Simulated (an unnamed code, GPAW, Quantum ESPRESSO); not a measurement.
# Angle-resolved view of the (111) face of fcc Al (6-atom slab), part 8 of 8

How far below the vacuum do the levels of the (111) face of fcc Al (6-atom slab) lie, and where along the normal do they sit?

Measurements to set the runs against:
- Work function, clean Al(111): 4.24 eV (quoted literature experimental value). Quoted in “Microstructure, Corrosion and Mechanical Properties of TiC Particles/Al-5Mg Composite Fillers for Tungsten Arc Welding of 5083 Aluminum Alloy”, 2019, pmc:6766326.

unnamed code, Quantum ESPRESSO 7.5 and GPAW 26.7.0; DFT, PBE, plane-wave PAW, default files, scalar-relativistic (the session's first sound run).

So far, work function, upper face (eV): step 3 (relaxing the atoms, PBE) 4.09; step 4 (layer-resolved bands, DOS and potential, PBE) 4.05; step 5 (with PBEsol) 4.10; step 7 (Quantum ESPRESSO: planar potential) 4.05.

## 10. GPAW, plane waves

This step: DFT, PBE, PAW datasets of GPAW, plane waves, scalar-relativistic (GPAW 26.7.0).

GPAW, with its own PAW datasets and plane waves, is a further check on the main run's cell.

File run.py:

```python
import json
import numpy as np
from ase import Atoms
from ase.parallel import paropen
from gpaw import GPAW, PW, FermiDirac, Mixer, MixerDif, setup_paths

atoms = Atoms(['Al', 'Al', 'Al', 'Al', 'Al', 'Al'],
              cell=[[2.863507, 0.0, 0.0], [1.431753, 2.47987, 0.0], [0.0, 0.0, 24.690217]],
              scaled_positions=[[-0.0, 0.0, 0.736681], [0.333333, 0.333333, 0.641102], [0.666667, 0.666667, 0.547348], [0.0, 0.0, 0.452652], [0.333333, 0.333333, 0.358898], [0.666667, 0.666667, 0.263319]],
              pbc=(True, True, True))
params = dict(mode=PW(420),
              xc='PBE',
              kpts={'size': (18, 18, 1), 'gamma': True},
              occupations=FermiDirac(0.05),
              nbands=-8,
              maxiter=200,
              txt='gs.txt',
              mixer=Mixer(0.05, 8, 80))
atoms.calc = calc = GPAW(**params)
atoms.get_potential_energy()
ef = calc.get_fermi_level()
nk, ns = len(calc.get_ibz_k_points()), calc.get_number_of_spins()
out = dict(free=atoms.get_potential_energy(force_consistent=True), ef=ef, nel=calc.get_number_of_electrons(), cell=atoms.cell[:], frac=atoms.get_scaled_positions(wrap=False),
           eig=[[calc.get_eigenvalues(k, s) for k in range(nk)] for s in range(ns)], forces=atoms.get_forces(apply_constraint=False))
out['v'] = calc.get_electrostatic_potential().mean(axis=(0, 1))
out['site_potential'] = calc.get_atomic_electrostatic_potentials()
dos = calc.dos(shift_fermi_level=False)
e = ef + np.arange(-30, 12, 0.05)
out['e'], out['dos'] = e - ef, dos.raw_dos(e, width=0.15)
kpts = [[-0.333333, 0.333333, 0.0], [-0.366667, 0.316667, 0.0], [-0.4, 0.3, 0.0], [-0.433333, 0.283333, 0.0], ..., [-0.35, 0.3, 0.0]]  # list cut here
bands = calc.fixed_density(kpts=kpts, symmetry='off', txt='bands.txt', convergence={'bands': -2})
out['band_e'] = [[bands.get_eigenvalues(k, s) for k in range(len(kpts))] for s in range(ns)]
bands.write('bands.gpw', mode='all')
with paropen('out.json', 'w') as f:
    json.dump(out, f, default=lambda a: a.tolist())
```

Run with:

```sh
> OMP_NUM_THREADS=1 mpirun -n 8 gpaw python run.py > run.log
```

Numbers of over 12 decimals in the logs are rounded to 6 here.

The log of the run:

```text
__  _  _
 | _ |_)|_||  |
 |__||  | ||/\| - 26.7.0

units:  Angstrom and eV
cores:  8
OpenMP: True

Versions:

Paths:

Git-hashes:

OMP_NUM_THREADS: 1

Environment variables:
  GPAW_CPUPY:          False
  GPAW_DEBUG:          False
  GPAW_MPI_BACKEND:    cgpaw
  GPAW_MPI_OPTIONS:    None
  GPAW_NO_C_EXTENSION: False
  GPAW_NO_GPU_MPI:     False
  GPAW_TRACE:          False
  GPAW_USE_GPUS:       False

Input parameters:
  mode=PW(ecut=420.0),
  kpts=MonkhorstPack(size=(18, 18, 1), gamma=True),
  maxiter=200,
  mixer=Pulay(name='pulay', nmaxold=8, beta=0.05, weight=80, sigma=0.015, g_ss=None),
  nbands=-8,
  occupations=Occupations(name='fermi-dirac', width=0.05, fixmagmom=False),
  xc=XC(name='PBE')

Diagonalizing LCAO Hamiltonian
Converting LCAO to pw mode

       Al

           Al

               Al

       Al

           Al

               Al

Atoms  # Å, Bohr magnetons
|   | symbol |        x |        y |         z |    initial magnetic moments |
|---|--------|----------|----------|-----------|-----------------------------|
| 0 |     Al | 0.000000 | 0.000000 | 18.188814 | ( 0.0000,  0.0000,  0.0000) |
| 1 |     Al | 1.431752 | 0.826623 | 15.828947 | ( 0.0000,  0.0000,  0.0000) |
| 2 |     Al | 2.863508 | 1.653247 | 13.514141 | ( 0.0000,  0.0000,  0.0000) |
| 3 |     Al | 0.000000 | 0.000000 | 11.176076 | ( 0.0000,  0.0000,  0.0000) |
| 4 |     Al | 1.431752 | 0.826623 |  8.861270 | ( 0.0000,  0.0000,  0.0000) |
| 5 |     Al | 2.863508 | 1.653247 |  6.501403 | ( 0.0000,  0.0000,  0.0000) |

Unit cell  # Å
| periodic |        x |        y |         z |   lengths |    angles |
|----------|----------|----------|-----------|-----------|-----------|
|      yes | 2.863507 | 0.000000 |  0.000000 |  2.863507 | 90.000000 |
|      yes | 1.431753 | 2.479870 |  0.000000 |  2.863507 | 90.000000 |
|      yes | 0.000000 | 0.000000 | 24.690217 | 24.690217 | 60.000011 |

Number of symmetries: 1
Symmetry operations  # r_c * U_cc + t_c -> r_c
|   | kind |            matrix            |
|---|------|------------------------------|
| 0 |  E   |  1, 0, 0,  0, 1, 0,  0, 0, 1 |

BZ-sampling:
  Number of BZ points: 324
  Number of IBZ points: 164

  Monkhorst-Pack size: [18, 18, 1]
  Monkhorst-Pack shift: [0.027778, 0.027778, 0.0]

K-points  # in reciprocal-cell coordinates
|     |                                coordinates |     weight |
|-----|--------------------------------------------|------------|
|   0 | ( -0.00000000,  -0.00000000,   0.00000000) | 0.00308642 |
|   1 | ( -0.00000000,   0.05555556,   0.00000000) | 0.00617284 |
|   2 | ( -0.00000000,   0.11111111,   0.00000000) | 0.00617284 |
|   3 | ( -0.00000000,   0.16666667,   0.00000000) | 0.00617284 |
|   4 | ( -0.00000000,   0.22222222,   0.00000000) | 0.00617284 |
|   5 | ( -0.00000000,   0.27777778,   0.00000000) | 0.00617284 |
|   6 | ( -0.00000000,   0.33333333,   0.00000000) | 0.00617284 |
|   7 | ( -0.00000000,   0.38888889,   0.00000000) | 0.00617284 |
|   8 | ( -0.00000000,   0.44444444,   0.00000000) | 0.00617284 |
|   9 | ( -0.00000000,   0.50000000,   0.00000000) | 0.00308642 |
| ... |                                            |            |
| 163 | (  0.50000000,   0.50000000,   0.00000000) | 0.00308642 |

Plane wave coefficients: 3472
Cutoff: 420.0 eV

Spin-components: 1 (collinear spins)
Bands:           17
Projectors:      30
Spin-degeneracy: 2
Datatype:        complex128

  Storage: CPU
  Wave functions: 153_585_344 bytes (19_198_168 per core)
  Projectors: 180_688_640 bytes (22_586_080 per core)

Parallelization:
  kpt:    8
  domain: 1
  band:   1

Density:
  Valence electrons: 18.0
  Components: 1
  Grid points: [ 14  14 120]
  Charge: 0.0  # |e|

Potential:
  Grid points: [ 14  14 120]

species:
  Al:
    name:    Aluminium
    Z:       13.0
    valence: 3
    core:    10
    charge:  0.0  # [|e|]
    file:    Al.PBE.gz
    compensation charges:
      type: gauss
      rc: 0.34  # [Å]
      lmax: 2
    cutoffs:
      filter: 1.91  # [Å]
      core: 2.36  # [Å]
    projectors
    | kind |    occ | energy [eV] | rcut [Å] |
    |------|--------|-------------|----------|
    |   3s |  2.000 |      -7.753 |    1.085 |
    |   3p |  1.000 |      -2.712 |    1.085 |
    |    s |        |      19.459 |    1.085 |
    |    p |        |      24.499 |    1.085 |
    |    d |        |       0.000 |    1.085 |

    Using partial waves for Al as LCAO basis

Reference energy: -39620.539589  # eV

eigensolver:
  PPCG
  Converge bands: occupied
  niter=2

density mixing:
  Pulay-Mixer
  Linear mixing parameters: 0.05
  Old densities: 8
  Fourier metric: weight=80, sigma=0.015

occupation numbers:
  Fermi-Dirac:
    width: 0.0500  # eV

poisson solver:
  ecut: 3360.0  # eV

xc functional:
  name: PBE with 2 nearest neighbor stencil

convergence criteria:
- Maximum [total energy] change in last 3 cyles: 0.0005 eV / valence electron
- Maximum integral of absolute [dens]ity change: 0.0001 electrons / valence electron
- Maximum integral of absolute [eigenst]ate change: 4e-08 eV^2 / valence electron
maximum number of iterations: 200

SCF iterations
|iter     |      energy | eigst |  dens |
|---------|-------------|-------|-------|
|iter:   1|  -21.883939 | -0.15 |       |
|iter:   2|  -21.780446 | -1.63 | -0.90 |
|iter:   3|  -21.752339 | -2.96 | -0.95 |
|iter:   4|  -21.703562 | -2.81 | -0.97 |
|iter:   5|  -21.697574 | -2.92 | -1.11 |
|iter:   6|  -21.729388 | -2.70 | -1.37 |
|iter:   7|  -21.709852 | -3.82 | -1.66 |
|iter:   8|  -21.693088 | -3.63 | -1.82 |
|iter:   9|  -21.691498 | -4.44 | -2.20 |
|iter:  10|  -21.691109c| -4.79 | -2.38 |
|iter:  11|  -21.691110c| -6.07 | -2.97 |
|iter:  12|  -21.691131c| -5.99 | -3.03 |
|iter:  13|  -21.691128c| -7.13 | -3.61 |
|iter:  14|  -21.691128c| -7.75c| -3.71 |
|iter:  15|  -21.691130c| -7.56c| -3.74 |
|iter:  16|  -21.691130c| -7.67c| -3.86 |
|iter:  17|  -21.691131c| -7.78c| -3.95 |
|iter:  18|  -21.691130c| -7.57c| -4.29c|

Converged in 18 steps
Energy contributions relative to reference atoms: (reference = -39620.539589)

Energy contributions:
  Kinetic:          18.050400
  Coulomb:          -8.411294
  Zero:             -0.031567
  External:          0.000000
  Xc:              -31.287510
  Entropy:          -0.022318
  Spinorbit:         0.000000
  ----------------------------
  Free energy:     -21.702289
  Extrapolated:    -21.691130

dipole moment: (-14.709718, -8.492661, -0.000032)  # |e|*Ang

Fermi level: 2.325
Eigenvalues  # (at kpt = [-0.000, -0.000, 0.000])
| band index |      eig [eV] | occ [0-2] |
|------------|---------------|-----------|
|          0 |        -8.603 |     2.000 |
|          1 |        -8.086 |     2.000 |
|          2 |        -7.249 |     2.000 |
|          3 |        -6.186 |     2.000 |
|          4 |        -4.797 |     2.000 |
|          5 |        -3.102 |     2.000 |
|          6 |        -1.379 |     2.000 |
|          7 |         0.712 |     2.000 |
|          8 |         2.792 |     0.000 |
|          9 |         4.689 |     0.000 |
|         10 |         5.763 |     0.000 |
|         11 |         6.950 |     0.000 |
|         12 |         7.152 |     0.000 |
|         13 |         9.429 |     0.000 |
|         14 |         9.603 |     0.000 |
|         15 |        12.515 |     0.000 |
|         16 |        12.625 |     0.000 |

No gap
No difference between direct/indirect transitions

Forces  # eV/Ang
|        x |        y |        z |
|----------|----------|----------|
| -0.00000 | -0.00000 | -0.00943 |  # Al   0
|  0.00000 |  0.00000 |  0.03733 |  # Al   1
| -0.00000 | -0.00000 | -0.01072 |  # Al   2
| -0.00000 | -0.00000 |  0.01070 |  # Al   3
|  0.00000 |  0.00000 | -0.03724 |  # Al   4
| -0.00000 | -0.00000 |  0.00927 |  # Al   5

```

This step gave:

```
free energy               : -21.70 eV
Fermi energy              : 2.325 eV
work function, upper face : 4.049 eV
work function, lower face : 4.049 eV
DOS at the Fermi level    : 2.725 states/eV/cell
```

A(k,E), total over k along the path and E. Zero: Fermi level.

Values in eV⁻¹, 12 rows by 16 columns, each cell a mean:
```
2.19 2.58 2.60 0.36 0.56 0.96 0.61 0.81 0.92 0.45 1.71 1.01 1.11 1.52 1.94 2.16
1.09 2.22 1.80 0.86 0.16 0.26 0.63 0.43 0.14 0.53 1.40 1.52 1.43 1.09 1.53 1.11
2.36 2.74 1.13 0.30 0.85 0.19 0.12 0.13 0.52 0.73 1.02 1.56 1.02 1.13 2.49 2.31
2.80 2.81 0.63 0.48 0.33 1.00 0.94 1.00 0.71 0.17 1.13 1.49 1.59 1.50 1.06 2.87
3.91 1.34 0.68 0.73 0.27 0.16 0.29 0.22 0.13 0.69 0.54 1.60 1.22 1.27 1.74 3.31
3.40 0.93 0.59 0.46 0.89 0.33 0.14 0.18 0.74 0.56 0.72 1.54 1.66 1.60 2.17 3.61
1.50 0.87 0.68 0.76 0.27 0.90 1.04 1.03 0.50 0.56 0.53 1.25 2.33 2.41 2.60 2.41
0.83 1.10 0.76 0.41 0.84 0.20 0.19 0.18 0.48 0.70 0.66 0.81 2.46 2.94 2.73 0.39
0.21 1.32 0.72 0.74 0.40 1.01 0.85 0.96 0.77 0.41 0.74 1.03 2.07 1.90 0.40 0.11
0.07 1.01 1.01 0.68 0.66 0.21 0.41 0.29 0.30 0.82 0.74 1.22 0.65 0.19 0.10 0.06
0.04 0.52 1.20 0.82 0.64 0.86 0.41 0.63 0.93 0.58 0.98 1.27 0.15 0.08 0.05 0.04
0.03 0.10 1.24 0.86 0.76 0.34 0.82 0.59 0.39 0.86 1.11 0.70 0.05 0.04 0.03 0.03
```
Columns: k along the path (Å⁻¹) from 0 to 3.46; rows upwards: E (eV) from -7.7 to 1.19.

Peaks of A(k,E) at the labelled points: for each region the eleven nearest the zero at most, each over 6 % of that point's highest, and the highest may be left out; weight and spread sum the levels within three half widths or 0.3 eV, so near peaks share levels. Peaks of the spectral function, the first 40 of 57 rows:

```
point  weight on  E (eV)  A (1/eV)  weight near the peak  rms spread of levels (eV)
    K      total   -3.14     7.061                     5                      0.218
    K      total   -2.68     6.494                     3                      0.059
    K      total   -1.84     5.664                     3                      0.089
    K      total   -1.36     2.953                     1                          0
    K      total   -0.66     4.551                     2                          0
    K      total    0.78     4.831                     3                      0.131
    K        top   -3.14     1.554                 1.429                      0.219
    K        top   -2.68     2.512                 1.223                      0.058
    K        top   -1.86     1.819                 1.011                      0.093
    K        top   -1.36     0.886                 0.285                          0
    K        top   -0.66     1.689                 0.749                          0
    K        top    0.78     1.791                 1.084                      0.128
    K     middle   -3.14     3.034                 1.534                      0.128
    K     middle   -1.84     1.905                 0.945                      0.072
    K     middle   -1.36     0.781                 0.262                          0
    K     middle   -0.66      0.64                 0.263                          0
    K     middle    0.78     0.964                 0.653                      0.137
    K     middle    1.02     0.787                 0.653                      0.137
    Γ      total   -7.12     2.146                     1                          0
    Γ      total   -5.42     2.155                     1                          0
    Γ      total    -3.7     2.156                     1                          0
    Γ      total   -1.62      2.15                     1                          0
    Γ      total    0.46     2.153                     1                          0
    Γ        top   -7.12     0.796                 0.371                          0
    Γ        top   -5.42     0.745                 0.345                          0
    Γ        top    -3.7     0.749                 0.347                          0
    Γ        top   -1.62     0.792                 0.369                          0
    Γ        top    0.46     0.786                 0.365                          0
    Γ     middle   -7.12     0.439                 0.204                          0
    Γ     middle   -5.42     0.576                 0.269                          0
    Γ     middle    -3.7     0.384                 0.177                          0
    Γ     middle   -1.62     0.526                 0.246                          0
    Γ     middle    0.46     0.412                 0.192                          0
    M      total   -5.04     4.692                     2                      0.004
    M      total   -4.56     4.608                     2                      0.031
    M      total   -3.76      4.13                     2                      0.051
    M      total   -2.98     2.545                     1                          0
    M      total   -2.46     2.461                     1                          0
    M      total   -1.34     2.748                     2                      0.139
    M      total    -1.1     2.743                     2                      0.139
```

The planar mean, electrostatic potential oscillates, so the rows of the table below give means over windows of 2.31 Å about each position, cut where the curve ends. Its maxima inside the range that stand out by 2 % of the span (Å: eV): 7.7: -0.357, 10.0: -0.597, 12.3: -0.472, 14.7: -0.597, 17.0: -0.357. Its minima: 6.5: -15.8, 8.8: -15.9, 11.2: -15.9, 13.5: -15.9, 15.8: -15.9, 18.2: -15.8.

From the Fermi level. The planar mean, electrostatic potential by z; means over each step:

```
z (Å)  planar mean, electrostatic potential (eV)
 1.16                                       4.05
 3.46                                       3.97
 5.77                                      -5.00
 8.08                                      -6.94
10.39                                      -7.16
12.70                                      -7.03
15.01                                      -7.17
17.32                                      -6.86
19.63                                      0.466
21.94                                       4.04
24.25                                       4.05
```

The DOS has structure finer than the step of the table below, so its rows give means over 0.5 eV, whole bins alone (the curve runs from -12.2 to 1.7 eV). Peaks (eV: height): -2.80: 2.76, -2.00: 2.51, -1.30: 2.87, -0.50: 3.50, -0.10: 2.79, 1.00: 3.32, 1.30: 3.33.

DOS against E, zero at the Fermi level; means over each step:

```
E (eV)  DOS (states/eV/cell)
 -11.5                1.0e-4
 -11.0                 0.111
 -10.5                 0.404
 -10.0                 0.607
  -9.5                 0.816
  -9.0                 0.929
  -8.5                  1.03
  -8.0                  1.21
  -7.5                  1.32
  -7.0                  1.43
  -6.5                  1.55
  -6.0                  1.59
  -5.5                  1.55
  -5.0                  2.11
  -4.5                  1.72
  -4.0                  2.07
  -3.5                  2.04
  -3.0                  2.52
  -2.5                  2.06
  -2.0                  2.26
  -1.5                  2.33
  -1.0                  2.17
  -0.5                  2.82
   0.0                  2.64
   0.5                  2.36
   1.0                  3.01
```

Levels are drawn here with a half width of 0.15 eV, so heights of A(k,E) don't compare between steps with other widths.

## 11. Cross-check between programs

Each program ran the same cell and functional with its own potentials and basis. Levels are from each run's zero of energy.

```
                      quantity  unnamed    QE   GPAW
work function, upper face (eV)    4.05   4.05   4.05
               level at K (eV)   -1.34  -1.35  -1.34
               level at K (eV)   -0.67  -0.67  -0.67
               level at K (eV)    0.77   0.76   0.77
               level at K (eV)    1.05   1.04   1.05
               level at Γ (eV)   -5.42  -5.44  -5.43
               level at Γ (eV)   -3.70  -3.72  -3.70
               level at Γ (eV)   -1.61  -1.62  -1.61
               level at Γ (eV)    0.47   0.47   0.47
               level at M (eV)   -1.36  -1.37  -1.36
               level at M (eV)   -1.09  -1.08  -1.09
               level at M (eV)    0.38   0.38   0.38
               level at M (eV)    0.44   0.43   0.44
```

## 12. What came out

```yaml
work_function: 4.05 eV
```

What this shows: The Fermi level of the (111) face of fcc Al (6-atom slab) lies 4.05 eV below the vacuum. No level with weight over 0.3 between −3.0 and 2.3 eV at the labelled points has over 36 % of its weight in the top region and under 6 % in the middle, the test used here for a surface state; levels near these limits can still be surface states of a thicker slab. At 21.2 eV the valence spectrum has its highest listed peaks within 10.8 eV at 0.6 eV (Al 3s), 1.2 eV (Al 3s), 3.0 eV (Al 3s), 3.9 eV (Al 3s) and 5.0 eV (Al 3s). At 1486.7 eV the valence spectrum has its highest listed peaks within 12.4 eV at 0.6 eV (Al 3s), 1.2 eV (Al 3s), 3.0 eV (Al 3s), 4.0 eV (Al 3s) and 5.0 eV (Al 3s). The shell named is the one with most of the intensity, cross sections included, not always the one with most states there. In the main run, from 1486.7 eV towards hard X-rays the Al 3s share grows by 11 points, as its cross section falls more slowly with photon energy than those of the shells it gains on. With PBEsol, the work function moves from 4.05 to 4.10 eV. The plane-wave programs agree on the work function, upper face to 0.01 eV. Over the 12 levels in this table, those of QE differ from the unnamed code's by 0.008 eV on average and 0.026 eV at most, matching each to the nearest level within 0.3 eV. Over the 12 levels in this table, those of GPAW differ from the unnamed code's by 0.002 eV on average and 0.007 eV at most, matching each to the nearest level within 0.3 eV. Against experiment, the work function is 4.05 eV here and 4.24 eV measured (quoted in “Microstructure, Corrosion and Mechanical Properties of TiC Particles/Al-5Mg Composite Fillers for Tungsten Arc Welding of 5083 Aluminum Alloy”, 2019, pmc:6766326), 0.19 eV lower in the calculation. Small or evenly spaced maxima in the DOS and spectra can be ripples of the k-mesh or the slab's few quantum-well levels. The slab's own atoms span 11.7 Å, so bulk bands appear as a few quantum-well levels, and states of the two faces can mix.

[Logs are printed without paths, hosts, clocks, repeated set-up lines and the standing remarks that a program may print on its own settings, such as how far it seeks lower states.]

[Hosts, paths, dates, database ids (printed as entryN), source tags and the programs' standing remarks are cut or masked in the printed files.]

[Maps of the electrostatic potential energy from the unnamed code leave out the sawtooth potential of an applied field or a dipole correction, so their vacuum need not be flat; work functions include it.]
